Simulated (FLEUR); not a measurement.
# Collinear magnetic orders of TmBrO monolayer with FLEUR, part 2 of 3

Aim: find out whether TmBrO monolayer carries moments, and which collinear order costs least.

FLEUR MaX-R8.1; PBE with U = 3.6 eV on Tm f; all-electron FLAPW film, Dirac cores, scalar-relativistic bands. The settings are cheaper than careful work needs.

So far. Step 2 (Run 1 (ferro ++)): After 30 cycles the largest moment stands at 1.97 μB.

### 3. Start 2: antiferro +-

Another pattern of signs weighs the neighbour shells otherwise.

inp.xml reads:

```
<?xml version="1.0" encoding="UTF-8" standalone="no"?>
<fleurInput fleurInputVersion="0.39">
   <comment>
      TmBrO
   </comment>
   <calculationSetup>
      <cutoffs Kmax="4.26" Gmax="12.8" GmaxXC="12.8" numbands="0"/>
      <scfLoop itmax="130" minDistance="0.0001" maxIterBroyd="15" imix="Anderson" alpha="0.1" precondParam="0.0" spinf="2.0" sdNocoIR="T"/>
      <coreElectrons ctail="T" frcor="F" kcrel="0" coretail_lmax="0"/>
      <xcFunctional name="pbe" relativisticCorrections="F"/>
      <magnetism jspins="2"/>
      <soc l_soc="F" theta="0.0" phi="0.0" spav="F"/>
      <expertModes spex="0" secvar="F"/>
      <geometryOptimization l_f="F" forcealpha="1.0" forcemix="BFGS" epsdisp="0.00001" epsforce="0.00001"/>
      <ldaU l_linMix="F" mixParam="0.05" spinf="1.0"/>
   </calculationSetup>
   <cell>
      <bzIntegration valenceElectrons="72.0" mode="hist" fermiSmearingEnergy="0.00293995">
         <kPointListSelection listName="default-1"/>
         <xi:include xmlns:xi="http://www.w3.org/2001/XInclude" href="kpts.xml"> </xi:include>
      </bzIntegration>
      <xi:include xmlns:xi="http://www.w3.org/2001/XInclude" href="sym.xml"> </xi:include>
      <filmLattice scale="1.0" dVac="16.82" dTilda="19.32">
         <bravaisMatrixFilm>
            <row-1>    7.1140629686691597     0.0000000000000000</row-1>
            <row-2>    0.0000000000000000     7.1140629686691597</row-2>
         </bravaisMatrixFilm>
         <vacuumEnergyParameters vacuum="1" spinUp="-.25" spinDown="-.25"/>
         <vacuumEnergyParameters vacuum="2" spinUp="-.25" spinDown="-.25"/>
      </filmLattice>
   </cell>
   <atomSpecies>
      <species name="Thulium (T2.002" element="Tm" atomicNumber="69">
         <mtSphere radius="2.5" gridPoints="827" logIncrement="0.016"/>
         <atomicCutoffs lmax="10" lnonsphr="8"/>
         <electronConfig flipSpins="F">
            <coreConfig>(1s1/2) (2s1/2) (2p1/2) (2p3/2) (3s1/2) (3p1/2) (3p3/2) (4s1/2) (3d3/2) (3d5/2) (4p1/2) (4p3/2) (4d3/2) (4d5/2)</coreConfig>
            <valenceConfig>(5s1/2) (5p1/2) (5p3/2) (6s1/2) (4f5/2) (4f7/2)</valenceConfig>
            <stateOccupation state="(4f5/2)" spinUp="3.0" spinDown="2.5714285714286"/>
            <stateOccupation state="(4f7/2)" spinUp="4.0" spinDown="3.4285714285714"/>
         </electronConfig>
         <energyParameters s="6" p="6" d="5" f="4"/>
         <ldaU l="3" U="3.6" J="0.0" l_amf="F"/>
         <lo type="SCLO" l="0" n="5" eDeriv="0"/>
         <lo type="SCLO" l="1" n="5" eDeriv="0"/>
      </species>
      <species name="Thulium (T-2.002" element="Tm" atomicNumber="69">
         <mtSphere radius="2.5" gridPoints="827" logIncrement="0.016"/>
         <atomicCutoffs lmax="10" lnonsphr="8"/>
         <electronConfig flipSpins="F">
            <coreConfig>(1s1/2) (2s1/2) (2p1/2) (2p3/2) (3s1/2) (3p1/2) (3p3/2) (4s1/2) (3d3/2) (3d5/2) (4p1/2) (4p3/2) (4d3/2) (4d5/2)</coreConfig>
            <valenceConfig>(5s1/2) (5p1/2) (5p3/2) (6s1/2) (4f5/2) (4f7/2)</valenceConfig>
            <stateOccupation state="(4f5/2)" spinUp="2.5714285714286" spinDown="3.0"/>
            <stateOccupation state="(4f7/2)" spinUp="3.4285714285714" spinDown="4.0"/>
         </electronConfig>
         <energyParameters s="6" p="6" d="5" f="4"/>
         <ldaU l="3" U="3.6" J="0.0" l_amf="F"/>
         <lo type="SCLO" l="0" n="5" eDeriv="0"/>
         <lo type="SCLO" l="1" n="5" eDeriv="0"/>
      </species>
      <species name="Bromine (Br)" element="Br" atomicNumber="35">
         <mtSphere radius="2.8" gridPoints="925" logIncrement="0.014"/>
         <atomicCutoffs lmax="10" lnonsphr="8"/>
         <electronConfig flipSpins="F">
            <coreConfig>(1s1/2) (2s1/2) (2p1/2) (2p3/2) (3s1/2) (3p1/2) (3p3/2) (3d3/2) (3d5/2)</coreConfig>
            <valenceConfig>(4s1/2) (4p1/2) (4p3/2)</valenceConfig>
            <stateOccupation state="(4p1/2)" spinUp="0.833333" spinDown="0.833333"/>
            <stateOccupation state="(4p3/2)" spinUp="1.666667" spinDown="1.666667"/>
         </electronConfig>
         <energyParameters s="4" p="4" d="4" f="4"/>
      </species>
      <species name="Oxygen (O)" element="O" atomicNumber="8">
         <mtSphere radius="1.41" gridPoints="467" logIncrement="0.023"/>
         <atomicCutoffs lmax="6" lnonsphr="4"/>
         <electronConfig flipSpins="F">
            <coreConfig>(1s1/2)</coreConfig>
            <valenceConfig>(2s1/2) (2p1/2) (2p3/2)</valenceConfig>
            <stateOccupation state="(2p1/2)" spinUp="0.666667" spinDown="0.666667"/>
            <stateOccupation state="(2p3/2)" spinUp="1.333333" spinDown="1.333333"/>
         </electronConfig>
         <energyParameters s="2" p="2" d="3" f="4"/>
      </species>
   </atomSpecies>
   <atomGroups>
      <atomGroup species="Thulium (T2.002">
         <filmPos label="                   1">.0000000000 1.000/2.000 2.0799133658</filmPos>
         <force calculate="T" relaxXYZ="TTT"/>
      </atomGroup>
      <atomGroup species="Thulium (T-2.002">
         <filmPos label="                   2">1.000/2.000 .0000000000 -2.0799133658</filmPos>
         <force calculate="T" relaxXYZ="TTT"/>
      </atomGroup>
      <atomGroup species="Bromine (Br)">
         <filmPos label="                   3">1.000/2.000 .0000000000 5.2086020271</filmPos>
         <force calculate="T" relaxXYZ="TTT"/>
      </atomGroup>
      <atomGroup species="Oxygen (O)">
         <filmPos label="                   4">.0000000000 .0000000000 .0000000000</filmPos>
         <filmPos label="                   5">1.000/2.000 1.000/2.000 .0000000000</filmPos>
         <force calculate="T" relaxXYZ="TTT"/>
      </atomGroup>
      <atomGroup species="Bromine (Br)">
         <filmPos label="                   6">.0000000000 1.000/2.000 -5.2086020271</filmPos>
         <force calculate="T" relaxXYZ="TTT"/>
      </atomGroup>
   </atomGroups>
   <output dos="F" band="F" slice="F">
      <bandDOS minEnergy="-.5*Htr" maxEnergy="0.5*Htr" sigma="0.015" storeEVData="T"/>
      <plotting iplot="0" polar="F">
         <plot TwoD="T" vec1="  1.0  0.0  0.0" vec2="  0.0  1.0  0.0" vec3="  0.0  0.0  1.0" zero="  0.0  0.0 -0.5" file="plot"/>
      </plotting>
      <moessbauerParams electricFieldGradient="F" isomerShift="F" coreHyperfine="F" valenceHyperfine="F"/>
   </output>
</fleurInput>
```

crystal.txt reads:

```
TmBrO
&input film=T cartesian=F /
3.76460000000  0.00000000000  0.00000000000
0.00000000000  3.76460000000  0.00000000000
0.00000000000  0.00000000000  1.00000000000
1.8897261246
1.0 1.0 1.0

6
69 0.00000000000  0.50000000000  2.07991336585 : 2.002
69 0.50000000000  0.00000000000  -2.07991336585 : -2.002
35 0.50000000000  0.00000000000  5.20860202713
8 0.00000000000  0.00000000000  0.00000000000
8 0.50000000000  0.50000000000  0.00000000000
35 0.00000000000  0.50000000000  -5.20860202713

&kpt div1=4 div2=4 div3=1 gamma=T /
```

Run with:

```console
> OMP_NUM_THREADS=1 inpgen -f crystal.txt > inpgen.log  # inp.xml is then edited as shown
> OMP_NUM_THREADS=2 mpirun -n 2 fleur_MPI > fleur.log
```

The program printed:

```text
[banner, memory and clock lines left out]
Welcome to FLEUR        (www.flapw.de)
      MaX-Release 8.1          (www.max-centre.eu)

 ========== k-point set info ==========
 Selected k-point list: default-1
 k-point list type: mesh
 4 x 4 x 1
 Number of k points: 6

 ------------Calculation Setup---------------------------
 Number of PE/node        :            2
 Number of OMP-threads    :            2
 k-points in parallel     :            2
 pe's per k-point         :            1
 No of k-point loops      :            3
 Eigenvalue solver        :       lapack
 Number of basis functions:         1322
 Approximate size of matrices (H+S) per k-point:         0.052 GB
 Iteration:     1   Distance:      48.69400476 me/bohr^3
 Iteration:     2   Distance:      39.95810527 me/bohr^3
 Iteration:     3   Distance:      31.43057571 me/bohr^3
 Iteration:     4   Distance:      20.96375575 me/bohr^3
 Iteration:     5   Distance:      19.46206149 me/bohr^3
 Iteration:     6   Distance:      14.48901827 me/bohr^3
 Iteration:     7   Distance:       7.27953152 me/bohr^3
 Iteration:     8   Distance:       8.53645877 me/bohr^3
 Iteration:     9   Distance:       5.06992568 me/bohr^3
 Iteration:    10   Distance:       5.05198157 me/bohr^3
 Iteration:    11   Distance:       3.34506594 me/bohr^3
 Iteration:    12   Distance:       3.28087775 me/bohr^3
 Iteration:    13   Distance:       3.39058438 me/bohr^3
 Iteration:    14   Distance:       1.62165370 me/bohr^3
 Iteration:    15   Distance:       1.39689133 me/bohr^3
 Iteration:    16   Distance:       1.23183292 me/bohr^3
 Iteration:    17   Distance:       0.73136631 me/bohr^3
 Iteration:    18   Distance:       0.19759089 me/bohr^3
 Iteration:    19   Distance:       0.13535596 me/bohr^3
 Iteration:    20   Distance:       0.07162444 me/bohr^3
 Iteration:    21   Distance:       0.03294305 me/bohr^3
 Iteration:    22   Distance:       0.01968824 me/bohr^3
 Iteration:    23   Distance:       0.02245508 me/bohr^3
 Iteration:    24   Distance:       0.00840909 me/bohr^3
 Iteration:    25   Distance:       0.00386227 me/bohr^3
 Iteration:    26   Distance:       0.00075156 me/bohr^3
 Iteration:    27   Distance:       0.00091041 me/bohr^3
 Iteration:    28   Distance:       0.00014638 me/bohr^3
 Iteration:    29   Distance:       0.00010592 me/bohr^3
 Iteration:    30   Distance:       0.00007182 me/bohr^3

 ********************************************************************
 Run finished successfully
 Stop message:
   all done
 ********************************************************************

--- out.xml (last complete iteration) ---
<iteration numberForCurrentRun="   30" overallNumber="   30">
         [... left out ...]
         <bandgap value="1.4972815481" units="eV"/>
         <sumValenceSingleParticleEnergies value="-45.6484558445" units="Htr"/>
         <FermiEnergy value="-0.2676473266" units="Htr"/>
         <valenceDensity>
            <mtCharges spin="1">
               <mtCharge atomType="1" total="11.3606957" s="1.0605200" p="2.9655449" d="0.3253751" f="6.9947341"/>
               <mtCharge atomType="2" total="9.3922885" s="1.0593505" p="2.9597725" d="0.3150362" f="5.0435179"/>
               <mtCharge atomType="3" total="3.2213543" s="0.9398565" p="2.2638050" d="0.0137725" f="0.0028576"/>
               <mtCharge atomType="4" total="2.3002922" s="0.7030982" p="1.5943434" d="0.0024333" f="0.0003520"/>
               <mtCharge atomType="5" total="3.2227248" s="0.9398925" p="2.2649360" d="0.0138890" f="0.0029239"/>
            </mtCharges>
            <mtCharges spin="2">
               <mtCharge atomType="1" total="9.3922885" s="1.0593505" p="2.9597725" d="0.3150362" f="5.0435179"/>
               <mtCharge atomType="2" total="11.3606957" s="1.0605200" p="2.9655449" d="0.3253751" f="6.9947341"/>
               <mtCharge atomType="3" total="3.2227248" s="0.9398925" p="2.2649360" d="0.0138890" f="0.0029239"/>
               <mtCharge atomType="4" total="2.3002922" s="0.7030982" p="1.5943434" d="0.0024333" f="0.0003520"/>
               <mtCharge atomType="5" total="3.2213543" s="0.9398565" p="2.2638050" d="0.0137725" f="0.0028576"/>
            </mtCharges>
            <spinDependentCharge spin="1" total="36.0000001" interstitial="4.1540609" mtSpheres="31.7976478" vacuum1="0.0241072" vacuum2="0.0241841"/>
            <spinDependentCharge spin="2" total="36.0000001" interstitial="4.1540609" mtSpheres="31.7976478" vacuum1="0.0241841" vacuum2="0.0241072"/>
            <totalCharge value="72.0000002627"/>
         </valenceDensity>
         [... left out ...]
         <magneticMomentsInMTSpheres units="muBohr">
            <globalMagMoment atomType="1" vec="0.00000   0.00000   1.96841"/>
            <localMagMoment atomType="1" vec="0.00000   0.00000   1.96841"/>
            <globalMagMoment atomType="2" vec="0.00000   0.00000  -1.96841"/>
            <localMagMoment atomType="2" vec="0.00000   0.00000  -1.96841"/>
            <globalMagMoment atomType="3" vec="0.00000   0.00000  -0.00137"/>
            <localMagMoment atomType="3" vec="0.00000   0.00000  -0.00137"/>
            <globalMagMoment atomType="4" vec="0.00000   0.00000   0.00000"/>
            <localMagMoment atomType="4" vec="0.00000   0.00000   0.00000"/>
            <globalMagMoment atomType="5" vec="0.00000   0.00000   0.00137"/>
            <localMagMoment atomType="5" vec="0.00000   0.00000   0.00137"/>
         </magneticMomentsInMTSpheres>
         [... left out ...]
         <totalEnergy value="   -32528.5023433131" units="Htr">
            <sumOfEigenvalues value="   -19841.6704948307">
               <coreElectrons value="-19796.0220389861"/>
               <valenceElectrons value="-45.6484558445"/>
            </sumOfEigenvalues>
            <densityCoulombPotentialIntegral value="-54407.5540610672"/>
            <densityEffectivePotentialIntegral value="-55420.2745406673"/>
            <chargeDenXCDenIntegral value="-775.5297735219"/>
            <FockExchangeEnergyValence value="0.0000000000"/>
            <FockExchangeEnergyCore value="0.0000000000"/>
         [... left out ...]
            <dftUCorrection value="-1.5843431667"/>
            <tkbTimesEntropy value="0.0000000000"/>
            <freeEnergy value="-32528.5023433131"/>
            <extrapolationTo0K value="-32528.5023433131"/>
         </totalEnergy>
         [... left out ...]
         <ldaUDensityMatrixConvergence>
            <distance spin="1" distance="0.000004"/>
            <distance spin="2" distance="0.000004"/>
         </ldaUDensityMatrixConvergence>
         <densityConvergence units="me/bohr^3">
            <chargeDensity spin="1" distance="0.0000486376"/>
            <chargeDensity spin="2" distance="0.0000486366"/>
            <overallChargeDensity distance="0.0000718196"/>
            <spinDensity distance="0.0000656064"/>
         </densityConvergence>
      </iteration>
```

Elapsed: 3.3 min, on 2 MPI ranks of AMD EPYC 9R45, shared host; peak memory 0.47 GiB; 7.4 min of CPU time.

Spin moment in the muffin-tin sphere by atom:

```csv
atom,spin moment in the muffin-tin sphere (μB)
Tm1,1.97
Tm2,-1.97
Br3,0.00
O4,0.00
O5,0.00
Br6,0.00
```

Read from the output:

```
free energy                                                       : -885145.6413 eV
program's band gap on this mesh (in a metal only a level spacing) : 1.497 eV
magnetization                                                     : 0 μB
final state                                                       : antiferromagnetic
```

It lies 1.23 meV a seeded atom under the first start, and its largest moment is 1.97 μB against 1.97 μB.

### 4. Run 3 (no spin polarisation)

A spinless run shows what the cell costs with no moments; under a U that can hold a penalty on part-filled orbitals beside the lost exchange.

Changes to inp.xml since step 3:

```diff
@@ -10,3 +10,3 @@
       <xcFunctional name="pbe" relativisticCorrections="F"/>
-      <magnetism jspins="2"/>
+      <magnetism jspins="1"/>
       <soc l_soc="F" theta="0.0" phi="0.0" spav="F"/>
@@ -28,3 +28,2 @@
          <vacuumEnergyParameters vacuum="1" spinUp="-.25" spinDown="-.25"/>
-         <vacuumEnergyParameters vacuum="2" spinUp="-.25" spinDown="-.25"/>
       </filmLattice>
@@ -32,3 +31,3 @@
    <atomSpecies>
-      <species name="Thulium (T2.002" element="Tm" atomicNumber="69">
+      <species name="Thulium (Tm)" element="Tm" atomicNumber="69">
          <mtSphere radius="2.5" gridPoints="827" logIncrement="0.016"/>
@@ -38,18 +37,4 @@
             <valenceConfig>(5s1/2) (5p1/2) (5p3/2) (6s1/2) (4f5/2) (4f7/2)</valenceConfig>
-            <stateOccupation state="(4f5/2)" spinUp="3.0" spinDown="2.5714285714286"/>
-            <stateOccupation state="(4f7/2)" spinUp="4.0" spinDown="3.4285714285714"/>
-         </electronConfig>
-         <energyParameters s="6" p="6" d="5" f="4"/>
-         <ldaU l="3" U="3.6" J="0.0" l_amf="F"/>
-         <lo type="SCLO" l="0" n="5" eDeriv="0"/>
-         <lo type="SCLO" l="1" n="5" eDeriv="0"/>
-      </species>
-      <species name="Thulium (T-2.002" element="Tm" atomicNumber="69">
-         <mtSphere radius="2.5" gridPoints="827" logIncrement="0.016"/>
-         <atomicCutoffs lmax="10" lnonsphr="8"/>
-         <electronConfig flipSpins="F">
-            <coreConfig>(1s1/2) (2s1/2) (2p1/2) (2p3/2) (3s1/2) (3p1/2) (3p3/2) (4s1/2) (3d3/2) (3d5/2) (4p1/2) (4p3/2) (4d3/2) (4d5/2)</coreConfig>
-            <valenceConfig>(5s1/2) (5p1/2) (5p3/2) (6s1/2) (4f5/2) (4f7/2)</valenceConfig>
-            <stateOccupation state="(4f5/2)" spinUp="2.5714285714286" spinDown="3.0"/>
-            <stateOccupation state="(4f7/2)" spinUp="3.4285714285714" spinDown="4.0"/>
+            <stateOccupation state="(4f5/2)" spinUp="2.785714" spinDown="2.785714"/>
+            <stateOccupation state="(4f7/2)" spinUp="3.714286" spinDown="3.714286"/>
          </electronConfig>
@@ -84,8 +69,5 @@
    <atomGroups>
-      <atomGroup species="Thulium (T2.002">
-         <filmPos label="                   1">.0000000000 1.000/2.000 2.0799133658</filmPos>
-         <force calculate="T" relaxXYZ="TTT"/>
-      </atomGroup>
-      <atomGroup species="Thulium (T-2.002">
-         <filmPos label="                   2">1.000/2.000 .0000000000 -2.0799133658</filmPos>
+      <atomGroup species="Thulium (Tm)">
+         <filmPos label="                   1">-1.000/4.000 1.000/4.000 2.0799133658</filmPos>
+         <filmPos label="                   2">1.000/4.000 -1.000/4.000 -2.0799133658</filmPos>
          <force calculate="T" relaxXYZ="TTT"/>
@@ -93,3 +75,4 @@
       <atomGroup species="Bromine (Br)">
-         <filmPos label="                   3">1.000/2.000 .0000000000 5.2086020271</filmPos>
+         <filmPos label="                   3">1.000/4.000 -1.000/4.000 5.2086020271</filmPos>
+         <filmPos label="                   6">-1.000/4.000 1.000/4.000 -5.2086020271</filmPos>
          <force calculate="T" relaxXYZ="TTT"/>
@@ -97,8 +80,4 @@
       <atomGroup species="Oxygen (O)">
-         <filmPos label="                   4">.0000000000 .0000000000 .0000000000</filmPos>
-         <filmPos label="                   5">1.000/2.000 1.000/2.000 .0000000000</filmPos>
-         <force calculate="T" relaxXYZ="TTT"/>
-      </atomGroup>
-      <atomGroup species="Bromine (Br)">
-         <filmPos label="                   6">.0000000000 1.000/2.000 -5.2086020271</filmPos>
+         <filmPos label="                   4">-1.000/4.000 -1.000/4.000 .0000000000</filmPos>
+         <filmPos label="                   5">1.000/4.000 1.000/4.000 .0000000000</filmPos>
          <force calculate="T" relaxXYZ="TTT"/>
```

Changes to crystal.txt since step 3:

```diff
@@ -9,4 +9,4 @@
 6
-69 0.00000000000  0.50000000000  2.07991336585 : 2.002
-69 0.50000000000  0.00000000000  -2.07991336585 : -2.002
+69 0.00000000000  0.50000000000  2.07991336585
+69 0.50000000000  0.00000000000  -2.07991336585
 35 0.50000000000  0.00000000000  5.20860202713
```

The program printed:

```text
[banner, memory and clock lines left out]
Welcome to FLEUR        (www.flapw.de)
      MaX-Release 8.1          (www.max-centre.eu)

 ========== k-point set info ==========
 Selected k-point list: default-1
 k-point list type: mesh
 4 x 4 x 1
 Number of k points: 6

 [... set-up left out ...]
 no density matrix found ... skipping LDA+U
 Reset of history
 Iteration:     1   Distance:      40.89263173 me/bohr^3
 Iteration:     2   Distance:      46.08152275 me/bohr^3
 Iteration:     3   Distance:      40.59649325 me/bohr^3
 Iteration:     4   Distance:      24.35399220 me/bohr^3
[...]
<sumOfEigenvalues value="   -19835.0778600945">
               <coreElectrons value="-19791.3049258851"/>
               <valenceElectrons value="-43.7729342093"/>
            </sumOfEigenvalues>
         [... left out ...]
            <freeEnergy value="-32528.3733452159"/>
            <extrapolationTo0K value="-32528.3724319269"/>
         </totalEnergy>
         [... left out ...]
         <ldaUDensityMatrixConvergence>
            <distance spin="1" distance="0.000002"/>
         </ldaUDensityMatrixConvergence>
         <densityConvergence units="me/bohr^3">
            <chargeDensity spin="1" distance="0.0000438107"/>
         </densityConvergence>
      </iteration>
```

Elapsed: 41 s, on 2 MPI ranks; peak memory 0.31 GiB; 99 s of CPU time.

Numbers from this step:

```
free energy                                                       : -885142.1311 eV
program's band gap on this mesh (in a metal only a level spacing) : 0.3415 eV
final state                                                       : non-magnetic (no spin polarisation)
```

It lies 1754 meV a seeded atom over the first start.

[end of part 2 of 3]

[Logs and program files are shortened in this print: banners, set-up blocks, solver, clock and traceback lines can be left out without a mark of their own.]

[Logs are printed without paths, hosts, clocks, repeated set-up lines and the standing remarks that a program may print on its own settings, such as how far it seeks lower states.]

[Hosts, paths, dates, database ids (printed as entryN), source tags and the programs' standing remarks are cut or masked in the printed files.]

[Where a cell is said to come from a database of computed structures, the database is the Materials Project.]
